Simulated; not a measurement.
**The vacancy V_Zn in KZnF3 (Pm-3m) at charge +1**

How does the lattice of KZnF3 (Pm-3m) respond to V_Zn at charge +1, and which states lie at the filling edge? The model is a cell of 40 host atoms with 1 Zn taken out.

Program: an electronic-structure code. Level of theory: plane-wave PAW DFT, PBEsol; relaxation and single points of a defect supercell at fixed charge in a uniform background. Results are calculated unless marked as measured.

### 1. The structure

The cell holds 39 atoms: 8 K, 7 Zn and 24 F. Cell: a = 8.104 Å, b = 8.104 Å, c = 8.104 Å, α = 90.0°, β = 90.0°, γ = 90.0°. It derives from KZnF3 (space group Pm-3m). Nearest the centre at fractional (0.750, 0.250, 0.250): F22 at 2.03 Å, F29 at 2.03 Å, F23 at 2.03 Å, F24 at 2.03 Å, F33 at 2.03 Å, F3 at 2.03 Å, K30 at 3.51 Å, K21 at 3.51 Å. The cell carries charge +1.

Screening for the image-charge correction: ε∞ = 2.43, ε0 = 9.94, computed on the host (DFPT, PBEsol).

The cell's shortest repeat is 8.1 Å.

The run is spin-polarised, with the moment locked to 3 μB.

### 2. Relaxing the atoms, PBEsol

Random displacements of about 0.03 Å break the site symmetry at the start, so that the relaxation can reach a distorted minimum if there is one. Forces are taken at one point at (¼, ¼, ¼). The cell holds 1 electron fewer than the neutral one, with a uniform background that keeps it neutral on the whole. The moment is locked at 3 μB to get this spin state; other moments, where tried, are runs of their own.

A first try with fixed occupations did not converge (100 cycles in all, 74 s). This run has a Fermi–Dirac width of 0.01 eV.

qp1_M3.relax_smeared/input.yaml reads:

```yaml
crystal:
  lattice:
    - [8.10382899, 0.0, 0.0]
    - [0.0, 8.10382899, 0.0]
    - [0.0, 0.0, 8.10382899]
  atoms:
    - { symbol: K, position: [0.0, 0.0, 0.0] }
    - { symbol: Zn, position: [0.25, 0.25, 0.25] }
    - { symbol: F, position: [0.0, 0.25, 0.25] }
    - { symbol: F, position: [0.25, 0.0, 0.25] }
    - { symbol: F, position: [0.25, 0.25, 0.0] }
    - { symbol: K, position: [0.0, 0.0, 0.5] }
    - { symbol: Zn, position: [0.25, 0.25, 0.75] }
    - { symbol: F, position: [0.0, 0.25, 0.75] }
    - { symbol: F, position: [0.25, 0.0, 0.75] }
    - { symbol: F, position: [0.25, 0.25, 0.5] }
    - { symbol: K, position: [0.0, 0.5, 0.0] }
    - { symbol: Zn, position: [0.25, 0.75, 0.25] }
    - { symbol: F, position: [0.0, 0.75, 0.25] }
    - { symbol: F, position: [0.25, 0.5, 0.25] }
    - { symbol: F, position: [0.25, 0.75, 0.0] }
    - { symbol: K, position: [0.0, 0.5, 0.5] }
    - { symbol: Zn, position: [0.25, 0.75, 0.75] }
    - { symbol: F, position: [0.0, 0.75, 0.75] }
    - { symbol: F, position: [0.25, 0.5, 0.75] }
    - { symbol: F, position: [0.25, 0.75, 0.5] }
    - { symbol: K, position: [0.5, 0.0, 0.0] }
    - { symbol: F, position: [0.5, 0.25, 0.25] }
    - { symbol: F, position: [0.75, 0.0, 0.25] }
    - { symbol: F, position: [0.75, 0.25, 0.0] }
    - { symbol: K, position: [0.5, 0.0, 0.5] }
    - { symbol: Zn, position: [0.75, 0.25, 0.75] }
    - { symbol: F, position: [0.5, 0.25, 0.75] }
    - { symbol: F, position: [0.75, 0.0, 0.75] }
    - { symbol: F, position: [0.75, 0.25, 0.5] }
    - { symbol: K, position: [0.5, 0.5, 0.0] }
    - { symbol: Zn, position: [0.75, 0.75, 0.25] }
    - { symbol: F, position: [0.5, 0.75, 0.25] }
    - { symbol: F, position: [0.75, 0.5, 0.25] }
    - { symbol: F, position: [0.75, 0.75, 0.0] }
    - { symbol: K, position: [0.5, 0.5, 0.5] }
    - { symbol: Zn, position: [0.75, 0.75, 0.75] }
    - { symbol: F, position: [0.5, 0.75, 0.75] }
    - { symbol: F, position: [0.75, 0.5, 0.75] }
    - { symbol: F, position: [0.75, 0.75, 0.5] }
  host:
    repeats: [2, 2, 2]
    atoms:
      - { symbol: K, position: [0.0, 0.0, 0.0] }
      - { symbol: Zn, position: [0.5, 0.5, 0.5] }
      - { symbol: F, position: [0.0, 0.5, 0.5] }
      - { symbol: F, position: [0.5, 0.0, 0.5] }
      - { symbol: F, position: [0.5, 0.5, 0.0] }
total_charge: 1
basis:
  ecutwfc: 420
  xc_grid: 2
hamiltonian:
  xc: pbesol
kpoints:
  mp_grid: { grid: [1, 1, 1], shift: [0.25, 0.25, 0.25] }
magnetization:
  spin_polarized: true
  initial_magnetization: 3
  spin_locking: { lock_magnetization: hard }
scf:
  occupations: { method: fermi_dirac, width: 0.01 }
  max_iter: 100
output:
  forces: true
  charged_corrections:
    epsilon: 2.43
    static_epsilon: 9.94
    defect_position: [0.75, 0.25, 0.25]
relax:
  f_tol: 0.03
  max_steps: 80
  random_displacement: { amplitude: 0.03, seed: 3606 }
checkpoint:
  write: "../qp1_M3.relax_smeared.run"
  compress: false
  write_wavefunctions: true
  write_every: 100000
```

Command:

```bash
dft run input.yaml --threads 4 --pin off --max-ram 6594MiB --backend cpu --events-out ev --progress --plain --runs-dir out
```

Numbers of over 12 decimals in the logs are rounded to 6 here.

Output:

```text
[... repeated set-up lines and file paths are left out, and long positions are rounded to six places ...]
Engine: dft, aarch64-unknown-linux-gnu
Pseudopotentials: kind: paw
Pseudopotential: K, paw, valence charge 9, recommended cutoff 420 eV (normal), K.paw
Pseudopotential: Zn, paw, valence charge 12, recommended cutoff 420 eV (normal), Zn.paw
Pseudopotential: F, paw, valence charge 7, recommended cutoff 420 eV (normal), F.paw
Functional definition: PBEsol
  exchange = pbesol_x
  correlation = pbesol_c
Crystal: 39 atoms, lattice volume = 532.195 Å³
Basis set: ecut = 420 eV, 10395 PW (Γ), exchange–correlation on 120×120×120 points (8 copies of the dense FFT grid, shifted against one another)
Bands: 202, of which v1, the nominal top of the filled ones, is band 162 counted from 1 (161 counted from 0)
Symmetry: 1 space group operations
k-points: 1
Non-local potential: K, projectors of the file, l = 0: 3, l = 1: 2, l = 2: 2
Non-local potential: Zn, projectors of the file, l = 0: 2, l = 1: 2, l = 2: 3, l = 3: 1
Non-local potential: F, projectors of the file, l = 0: 2, l = 1: 2, l = 2: 1
PAW form: soft (Blöchl's): semilocal exchange-correlation on the pseudo side does not see the compensation charge
PAW frozen core: K, regenerated for the run's functional, and the local potential with it (the file was generated under x = pbe(κ = 0.804, μ = 0.219515), c = pbe(β = 0.066725))
PAW frozen core: Zn, regenerated for the run's functional, and the local potential with it (the file was generated under x = pbe(κ = 0.804, μ = 0.219515), c = pbe(β = 0.066725))
PAW frozen core: F, regenerated for the run's functional, and the local potential with it (the file was generated under x = pbe(κ = 0.804, μ = 0.219515), c = pbe(β = 0.066725))
PAW one-centre angular grid: K, 110 points (default); XC on 64 Gauss nodes
PAW one-centre angular grid: Zn, 590 points (default); XC on 64 Gauss nodes
PAW one-centre angular grid: F, 110 points (default); XC on 64 Gauss nodes
Initial density: superposition of atomic densities (chi_scale 0.1, normalization cell, long waves kept (reshape's long-wave potential 0.37 eV rms))
Starting moments: Σ|m| = 3 μB on 39 of 39 sites
Initial wavefunctions: pseudopotential atomic-orbital guess
Functional: x = pbesol(κ = 0.804, μ = 0.123457), c = pbesol(β = 0.046)
SCF iter   1: F=—  HF=-54388.536462 eV  |F-HF|=—  |Δ(HF+E_count)|=         —  Δρ=1.06e-1 (↑8.85e-2 ↓1.06e-1)  dr2=1.66e2  dr2_m=1.54e0  M=3.000 μB ∫|m|=3.180 μB  β_m=0.30  ethr=3.10e-3  ⟨swp⟩=6.0  Hψ=1558  notcnv=0  defer=52
preconditioner: auto → Resta (q_TF=auto, 2.510 Å⁻¹)  ε∞=4.3  [insulator: Δε(μ)=0.166 eV  Ē_g=15.463 eV  σ=0.010 eV  W_gap=1.00  n_scr=146 (ndim 8)  ℏωp=28.2 eV  f_vac=0.010  D(μ)=0.05/eV (n_scr^D=0)  ε∞_Penn≈4.3]
spin=Collinear: Resta preconditioning applied to the charge; magnetization (m = ρ↑ − ρ↓) channel mixes plain (no charge-response kernel on spin).
SCF iter   2: F=—  HF=-54348.512213 eV  |F-HF|=—  |Δ(HF+E_count)|=    4.00e1  Δρ=5.12e-2 (↑3.66e-2 ↓5.12e-2)  dr2=3.74e1  dr2_m=1.40e0  M=3.000 μB ∫|m|=3.165 μB  β_m=0.37  ethr=3.10e-3  ⟨swp⟩=3.0  Hψ=793  notcnv=0  defer=70
SCF iter   3: F=—  HF=-54340.430189 eV  |F-HF|=—  |Δ(HF+E_count)|=    8.08e0  Δρ=4.75e-2 (↑1.94e-2 ↓4.75e-2)  dr2=2.21e1  dr2_m=1.92e0  M=3.000 μB ∫|m|=3.207 μB  β_m=0.37  ethr=3.10e-3  ⟨swp⟩=3.5  Hψ=797  notcnv=0  defer=64
SCF iter   4: F=—  HF=-54337.514270 eV  |F-HF|=—  |Δ(HF+E_count)|=    2.92e0  Δρ=2.88e-2 (↑1.29e-2 ↓2.88e-2)  dr2=8.85e0  dr2_m=7.89e-1  M=3.000 μB ∫|m|=3.212 μB  β_m=0.44  ethr=3.10e-3  ⟨swp⟩=2.0  Hψ=771  notcnv=0  defer=64
SCF iter   5: F=—  HF=-54336.419661 eV  |F-HF|=—  |Δ(HF+E_count)|=    1.09e0  Δρ=2.86e-2 (↑9.31e-3 ↓2.86e-2)  dr2=8.47e0  dr2_m=7.21e-1  M=3.000 μB ∫|m|=3.221 μB  β_m=0.40  ethr=2.74e-3  ⟨swp⟩=2.0  Hψ=620  notcnv=0  defer=64
SCF iter   6: F=—  HF=-54335.649182 eV  |F-HF|=—  |Δ(HF+E_count)|=   7.70e-1  Δρ=1.62e-2 (↑5.15e-3 ↓1.62e-2)  dr2=2.26e0  dr2_m=3.04e-1  M=3.000 μB ∫|m|=3.268 μB  β_m=0.58  ethr=2.62e-3  ⟨swp⟩=2.0  Hψ=480  notcnv=0  defer=64
SCF iter   7: F=—  HF=-54335.600225 eV  |F-HF|=—  |Δ(HF+E_count)|=   4.90e-2  Δρ=1.54e-2 (↑4.63e-3 ↓1.54e-2)  dr2=2.19e0  dr2_m=2.11e-1  M=3.000 μB ∫|m|=3.216 μB  β_m=0.54  ethr=6.98e-4  ⟨swp⟩=3.0  Hψ=621  notcnv=0  defer=64
SCF iter   8: F=—  HF=-54335.308727 eV  |F-HF|=—  |Δ(HF+E_count)|=   2.91e-1  Δρ=1.01e-2 (↑2.86e-3 ↓1.01e-2)  dr2=8.18e-1  dr2_m=9.60e-2  M=3.000 μB ∫|m|=3.240 μB  β_m=0.47  ethr=6.79e-4  ⟨swp⟩=2.0  Hψ=619  notcnv=0  defer=64
SCF iter   9: F=—  HF=-54335.205947 eV  |F-HF|=—  |Δ(HF+E_count)|=   1.03e-1  Δρ=6.45e-3 (↑2.01e-3 ↓6.45e-3)  dr2=3.49e-1  dr2_m=4.75e-2  M=3.000 μB ∫|m|=3.235 μB  β_m=0.48  ethr=2.53e-4  ⟨swp⟩=2.0  Hψ=510  notcnv=0  defer=64
SCF iter  10: F=—  HF=-54335.197032 eV  |F-HF|=—  |Δ(HF+E_count)|=   8.92e-3  Δρ=5.39e-3 (↑1.48e-3 ↓5.39e-3)  dr2=2.46e-1  dr2_m=3.09e-2  M=3.000 μB ∫|m|=3.238 μB  β_m=0.45  ethr=1.08e-4  ⟨swp⟩=2.0  Hψ=368  notcnv=0  defer=64
SCF iter  11: F=—  HF=-54335.189821 eV  |F-HF|=—  |Δ(HF+E_count)|=   7.21e-3  Δρ=5.04e-3 (↑1.10e-3 ↓5.04e-3)  dr2=2.14e-1  dr2_m=2.95e-2  M=3.000 μB ∫|m|=3.226 μB  β_m=0.47  ethr=7.61e-5  ⟨swp⟩=2.0  Hψ=488  notcnv=0  defer=64
SCF iter  12: F=—  HF=-54335.188809 eV  |F-HF|=—  |Δ(HF+E_count)|=   1.01e-3  Δρ=4.16e-3 (↑8.66e-4 ↓4.16e-3)  dr2=9.78e-2  dr2_m=1.83e-2  M=3.000 μB ∫|m|=3.230 μB  β_m=0.37  ethr=6.63e-5  ⟨swp⟩=2.0  Hψ=419  notcnv=0  defer=64
SCF iter  13: F=—  HF=-54335.179972 eV  |F-HF|=—  |Δ(HF+E_count)|=   8.84e-3  Δρ=2.02e-3 (↑4.50e-4 ↓2.02e-3)  dr2=1.94e-2  dr2_m=4.91e-3  M=3.000 μB ∫|m|=3.232 μB  β_m=0.48  ethr=3.03e-5  ⟨swp⟩=2.0  Hψ=535  notcnv=0  defer=64
SCF iter  14: F=—  HF=-54335.181964 eV  |F-HF|=—  |Δ(HF+E_count)|=   1.99e-3  Δρ=1.81e-3 (↑4.01e-4 ↓1.81e-3)  dr2=2.35e-2  dr2_m=3.32e-3  M=3.000 μB ∫|m|=3.232 μB  β_m=0.41  ethr=6.01e-6  ⟨swp⟩=2.0  Hψ=588  notcnv=0  defer=64
SCF iter  15: F=—  HF=-54335.180807 eV  |F-HF|=—  |Δ(HF+E_count)|=   1.16e-3  Δρ=1.08e-3 (↑2.64e-4 ↓1.08e-3)  dr2=5.63e-3  dr2_m=1.57e-3  M=3.000 μB ∫|m|=3.232 μB  β_m=0.54  ethr=6.01e-6  ⟨swp⟩=2.0  Hψ=377  notcnv=0  defer=64
SCF iter  16: F=—  HF=-54335.181580 eV  |F-HF|=—  |Δ(HF+E_count)|=   7.73e-4  Δρ=1.04e-3 (↑2.15e-4 ↓1.04e-3)  dr2=9.23e-3  dr2_m=1.12e-3  M=3.000 μB ∫|m|=3.231 μB  β_m=0.43  ethr=1.74e-6  ⟨swp⟩=2.5  Hψ=618  notcnv=0  defer=64
SCF iter  17: F=—  HF=-54335.181491 eV  |F-HF|=—  |Δ(HF+E_count)|=   8.85e-5  Δρ=4.73e-4 (↑1.24e-4 ↓4.73e-4)  dr2=1.59e-3  dr2_m=2.63e-4  M=3.000 μB ∫|m|=3.232 μB  β_m=0.41  ethr=1.74e-6  ⟨swp⟩=1.5  Hψ=405  notcnv=0  defer=64
[...]
relax step  14: F+E_penalty+E_count = -54336.67713885 eV  Δ(F+E_penalty+E_count) = -4.198e-4 eV  max|allowed force component| = 1.715e-2 eV/Å  Δτ_max = 0.0185 Å  (21 SCF iters, accepted)
NSCF: frozen V_eff on 1 k-points
the band table was solved once a step of the walk had ended and its energy, with any forces and stress, was formed, with the checks that follow a solve (1654 applications of the Hamiltonian). They found nothing against the state; [...]
SCF converged after 21 iterations
Stability checked in part: among states of this total moment the steps that led to this state did not find it unstable. No probe was made; neither looks for a lower state of another moment (fixed_total_moment; see scf.lower_state_search)
Magnetization: 3.0000 μB (163.0000 up, 160.0000 down)
Absolute magnetization: 3.2514 μB (∫|ρ↑−ρ↓|, with the PAW one-centre terms)
Spin contamination: 0.0026 ħ² per cell (⟨S²⟩ above its minimum at these occupations)
Per-site moments (μB) at R_I (Å): [(-0.0006934, 1.133700), (0.181317, 0.756226), (0.124465, 0.756226), [... 36 left out ...]
Free energy (F): -54336.677139 eV
Harris-Foulkes:  -54336.677139 eV  (|F-HF|=4.00e-10)
Internal energy: -54336.663407 eV  (E = F + TS)
E sigma→0 (E₀):  -54336.670273 eV
Entropy (-TS):   -0.013731 eV (-0.352 meV/atom)
Fermi energy:    2.794994 (↑ 5.631691, ↓ 2.793860) eV
--- Per-component energies (eV) ---
  E_band       = -1485.137180
  E_kinetic    = 7872.559964
  E_local      = -31743.853711  (includes V_loc(G=0)·N_el)
  E_nonlocal   = 6211.882631
  E_hartree    = 12438.900956
  E_xc         = -3889.642005
  E_vxc        = -4092.425211  (∫ρ·V_xc dr)
  E_paw        = -23292.345826  (= ΣΔE_a)
  E_vpaw       = -4611.148070  (= ΣTr[D̂ρ^β])
  E_aug_tail   = 0.045563  (compensation charges beyond the density's cutoff)
  E_ewald      = -21941.674167
  E_core_change = 7.463189  (= ΣΔE_core)
  E_smearing   = -0.013731  (= −TS)
  E_closure    = -0.000000  (closes the sum)
  E_deformation_potential = 13.159685  (in the stress; not in F)
  Σ components = -54336.677139   (vs F -54336.677139, Δ=0.00e0)
--- Forces (eV/Å), atoms counted from 1 ---
  atom   1  K      0.00256674    -0.00086283     0.00060457
  atom   2  Zn    -0.00894525     0.00095261     0.00032276
  atom   3  F     -0.00651822    -0.01266168    -0.00056336
  atom   4  F      0.00022273     0.00869056     0.00103633
  atom   5  F      0.00493922     0.00078277    -0.00069462
  atom   6  K      0.00333472    -0.00025266    -0.00118437
  atom   7  Zn    -0.00607079     0.00582085     0.00179851
  atom   8  F     -0.01185851    -0.00587106    -0.00125622
  atom   9  F     -0.00622647    -0.00772253     0.00070813
  atom  10  F      0.00135624    -0.00199974    -0.00086162
  atom  11  K      0.00810085     0.00155749     0.00044027
  atom  12  Zn    -0.00787940     0.00487964     0.00132026
  atom  13  F     -0.01283522     0.00062225    -0.00296762
  atom  14  F      0.00798360    -0.00968159    -0.00202109
  atom  15  F      0.00334734    -0.00529586    -0.00446118
  atom  16  K      0.00965615     0.00306143     0.00027318
  atom  17  Zn    -0.00807838     0.00379257     0.00193230
  atom  18  F      0.01154191     0.00563810     0.00045629
  atom  19  F      0.00917109     0.00271957     0.00242425
  atom  20  F      0.00566559    -0.00012766     0.00271622
  atom  21  K     -0.00423201    -0.00800185    -0.00156736
  atom  22  F      0.00067605     0.01445128    -0.00035931
  atom  23  F      0.01167748    -0.00089754    -0.00037763
  atom  24  F      0.00035019     0.00012264    -0.01706022
  atom  25  K     -0.00275291    -0.00708458     0.00067552
  atom  26  Zn    -0.00318667     0.00101246     0.00114235
  atom  27  F      0.01312628     0.00791286     0.00076243
  atom  28  F      0.00668400     0.00495140     0.00149449
  atom  29  F     -0.00028481     0.00038105     0.01714750
  atom  30  K     -0.00163586     0.00162545    -0.00529593
  atom  31  Zn    -0.00358469     0.00480959     0.00250663
  atom  32  F      0.01473272    -0.00645758    -0.00016724
  atom  33  F     -0.01320850     0.00451123    -0.00277494
  atom  34  F      0.00255846    -0.00376875    -0.00372790
  atom  35  K     -0.00100756     0.00245523     0.00528508
  atom  36  Zn    -0.01147836     0.00243587     0.00295005
  atom  37  F     -0.00020818    -0.00664937    -0.00110156
  atom  38  F     -0.00680939    -0.00425847    -0.00056808
  atom  39  F     -0.00086613    -0.00160545     0.00100859
  max |Σ_I F_I| component: 2.41e-5 eV/Å
--- Charged-cell corrections in eV (Makov–Payne, q = +1.000 e, ε = 9.940) ---
  F (periodic)     = -54336.677139  (uncorrected; the corrections below are reported, never added to it)
  E_corr1          = +0.253600  (monopole, q²α_M/2εL)
  F Makov-Payne    = -54336.423538  (F + E_corr1; no measured alignment; for a localised charge, not one spread in a band: unchecked)
  no potential alignment in this run, which stands beside a crystal: run the host's input off dft write-host-input, and read the two finished runs by dft place-levels (neither reads a slab, a wire or a sheet, whose cell leaves a vacuum)
--- Band table (eV) ---
  k-point 0 ↑: bands = ["-22.9845", "-22.9694", "-22.9684", "-22.9577", [... 194 left out ...] "14.8759", "14.8888", "14.9221", "14.9475"]
  k-point 0 ↓: bands = ["-22.9846", "-22.9699", "-22.9689", "-22.9583", [... 194 left out ...] "14.8841", "14.8966", "14.9413", "14.9622"]
--- Relaxed structure (14 steps of the walk, 11 accepted, 0 SCFs on fresh bases) ---
  F+E_penalty+E_count = -54336.67713885 eV   max|allowed force component| = 1.715e-2 eV/Å
  atoms:
    - { symbol: K, position: [-0.011427, 0.011074, 0.010722] }
    - { symbol: Zn, position: [0.250073, 0.249691, 0.249700] }
    - { symbol: F, position: [0.023858, 0.251246, 0.250851] }
    - { symbol: F, position: [0.249658, -0.006889, 0.249701] }
    - { symbol: F, position: [0.249721, 0.250702, -0.003113] }
    - { symbol: K, position: [-0.011480, 0.010989, 0.488810] }
    - { symbol: Zn, position: [0.250046, 0.249649, 0.749673] }
    - { symbol: F, position: [0.004480, 0.249349, 0.749796] }
    - { symbol: F, position: [0.249873, 0.001276, 0.749825] }
    - { symbol: F, position: [0.250058, 0.248946, 0.502502] }
    - { symbol: K, position: [-0.011659, 0.488363, 0.010779] }
    - { symbol: Zn, position: [0.249962, 0.749712, 0.249711] }
    - { symbol: F, position: [0.006671, 0.749916, 0.249969] }
    - { symbol: F, position: [0.249979, 0.506387, 0.249678] }
    - { symbol: F, position: [0.250004, 0.750628, -0.007619] }
    - { symbol: K, position: [-0.011112, 0.488898, 0.489447] }
    - { symbol: Zn, position: [0.250020, 0.749654, 0.749698] }
    - { symbol: F, position: [-0.002046, 0.750114, 0.749434] }
    - { symbol: F, position: [0.250053, 0.498183, 0.749252] }
    - { symbol: F, position: [0.249098, 0.749281, 0.507072] }
    - { symbol: K, position: [0.510801, 0.010716, 0.010078] }
    - { symbol: F, position: [0.476299, 0.248110, 0.248615] }
    - { symbol: F, position: [0.748522, -0.024056, 0.248768] }
    - { symbol: F, position: [0.749140, 0.248776, -0.023745] }
    - { symbol: K, position: [0.511303, 0.011280, 0.488644] }
    - { symbol: Zn, position: [0.750045, 0.249632, 0.749703] }
    - { symbol: F, position: [0.495513, 0.249884, 0.749697] }
    - { symbol: F, position: [0.749952, -0.004554, 0.749530] }
    - { symbol: F, position: [0.750824, 0.250548, 0.523159] }
    - { symbol: K, position: [0.511391, 0.488297, 0.010955] }
    - { symbol: Zn, position: [0.750005, 0.749666, 0.249747] }
    - { symbol: F, position: [0.493126, 0.749722, 0.249756] }
    - { symbol: F, position: [0.751426, 0.523376, 0.250851] }
    - { symbol: F, position: [0.750741, 0.749855, -0.002920] }
    - { symbol: K, position: [0.511282, 0.488223, 0.488498] }
    - { symbol: Zn, position: [0.750018, 0.749637, 0.749721] }
    - { symbol: F, position: [0.501750, 0.749089, 0.750254] }
    - { symbol: F, position: [0.749930, 0.503846, 0.749868] }
    - { symbol: F, position: [0.748830, 0.749727, 0.502475] }
```

Run time: 4.1 min. Hardware: 4 threads of Arm Neoverse V1, shared host; peak memory 1.5 GiB; 16 min of CPU time.

Relaxation path:

```csv
step,energy less that of the first step (eV),largest force component (eV/Å)
1,0.0000,1.4940
2,-0.9627,1.1877
3,-1.4052,0.3385
4,-1.4932,0.0347
5,-1.4915,0.0304
6,-1.4940,0.0163
7,-1.4941,0.0078
8,-1.4942,0.0109
9,-1.4927,0.0911
10,-1.4946,0.0240
11,-1.4951,0.0311
12,-1.4951,0.0306
13,-1.4929,0.0648
14,-1.4955,0.0171
```

Relaxation steps 5, 9, 13 were tried and not accepted.

The atoms that moved most (Å, from the sites as typed, ahead of the random displacement, the mean shift of all atoms taken out):

```csv
atom,dx,dy,dz,length
F3,0.194,0.012,0.009,0.195
F23,-0.011,-0.193,-0.008,0.193
F33,0.012,0.192,0.009,0.192
F22,-0.191,-0.013,-0.009,0.192
F24,-0.006,-0.008,-0.190,0.191
F29,0.007,0.007,0.190,0.190
K30,0.093,-0.093,0.091,0.160
K35,0.092,-0.093,-0.091,0.160
```

Final coordinates:

```xyz
39
Lattice="8.1038 0.0000 0.0000 0.0000 8.1038 0.0000 0.0000 0.0000 8.1038" Properties=species:S:1:pos:R:3 pbc="T T T"
K    -0.0926    0.0897    0.0869
Zn    2.0265    2.0235    2.0235
F     0.1933    2.0361    2.0329
F     2.0232   -0.0558    2.0235
F     2.0237    2.0316   -0.0252
K    -0.0930    0.0891    3.9612
Zn    2.0263    2.0231    6.0752
F     0.0363    2.0207    6.0762
F     2.0249    0.0103    6.0765
F     2.0264    2.0174    4.0722
K    -0.0945    3.9576    0.0873
Zn    2.0257    6.0755    2.0236
F     0.0541    6.0772    2.0257
F     2.0258    4.1037    2.0233
F     2.0260    6.0830   -0.0617
K    -0.0901    3.9619    3.9664
Zn    2.0261    6.0751    6.0754
F    -0.0166    6.0788    6.0733
F     2.0264    4.0372    6.0718
F     2.0186    6.0720    4.1092
K     4.1394    0.0868    0.0817
F     3.8598    2.0106    2.0147
F     6.0659   -0.1949    2.0160
F     6.0709    2.0160   -0.1924
K     4.1435    0.0914    3.9599
Zn    6.0782    2.0230    6.0755
F     4.0155    2.0250    6.0754
F     6.0775   -0.0369    6.0741
F     6.0846    2.0304    4.2396
K     4.1442    3.9571    0.0888
Zn    6.0779    6.0752    2.0239
F     3.9962    6.0756    2.0240
F     6.0894    4.2413    2.0329
F     6.0839    6.0767   -0.0237
K     4.1433    3.9565    3.9587
Zn    6.0780    6.0749    6.0756
F     4.0661    6.0705    6.0799
F     6.0773    4.0831    6.0768
F     6.0684    6.0757    4.0720
```

The largest force component ends at 0.0171 eV/Å, within the tolerance of 0.03 eV/Å. The energy fell by 1.50 eV, counted from the randomly displaced start.

Neighbours of the ideal centre at the end:

```csv
atom,distance (Å)
F29,2.214
F33,2.215
F22,2.218
F24,2.218
F3,2.219
F23,2.221
K35,3.347
K11,3.350
K30,3.350
K25,3.350
K6,3.352
K1,3.354
K16,3.356
K21,3.361
```

[end of part 1 of 2]

[Logs are printed without paths, hosts, clocks, repeated set-up lines and the standing remarks that a program may print on its own settings, such as how far it seeks lower states.]

[Hosts, paths, dates, database ids (printed as entryN), source tags and the programs' standing remarks are cut or masked in the printed files.]

[A defect's name tells the site on which it was built; relaxed atoms can leave that site.]

[For some hosts the program warned that the k-mesh of the response run may be too coarse for force constants and the static dielectric constant; such warnings are not shown here.]
